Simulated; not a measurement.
Entries from a set of simulations; values are calculated unless marked as measured.

```json
{"subject": "Tc of YbP (Fm-3m) from its phonons", "lattice_ang": [[-0.0, 2.7582, 2.7582], [2.7582, -0.0, 2.7582], [2.7582, 2.7582, 0.0]], "atoms": [["Yb", 0.5, 0.5, 0.5], ["P", 0.0, 1.0, 1.0]], "method": "DFT PBEsol, scalar-relativistic, plane waves, PAW; PAW set soft_1", "program": "unnamed code", "settings_of_one_run": "cutoff 420 eV, 12×12×12 k-mesh, Methfessel-Paxton occupations, smearing width 0.2 eV, 16×16×16 scattering mesh, 4×4×4 q-mesh, PAW set soft 1", "cost": "7 runs, 22 min in all on 4 threads of Arm Neoverse V1, shared host (the runs of this entry)", "notes": "The program’s warnings: eigensolver not converged. By the run’s own test λ is not converged in the fine mesh: it moves by 24 % between the two finest. The run’s transport test calls it not converged in the mesh; ρ(300 K) moves by 4 % in the component that moves most. μ* is a typed number, phonons are harmonic, and spin fluctuations are left out; with λ this near or under μ*(1 + 0.62 λ), the formulas give Tc only to its order of magnitude, or none.", "results": {"meshes": "q 4×4×4, k 12×12×12, scattering 16×16×16", "coupling_constant_lambda": "0.150", "log_mean_phonon_energy_omega_log": "19.9 meV"}}
```

[Logs are printed without paths, hosts, clocks, repeated set-up lines and the standing remarks that a program may print on its own settings, such as how far it seeks lower states.]

[Hosts, paths, dates, database ids (printed as entryN), source tags and the programs' standing remarks are cut or masked in the printed files.]
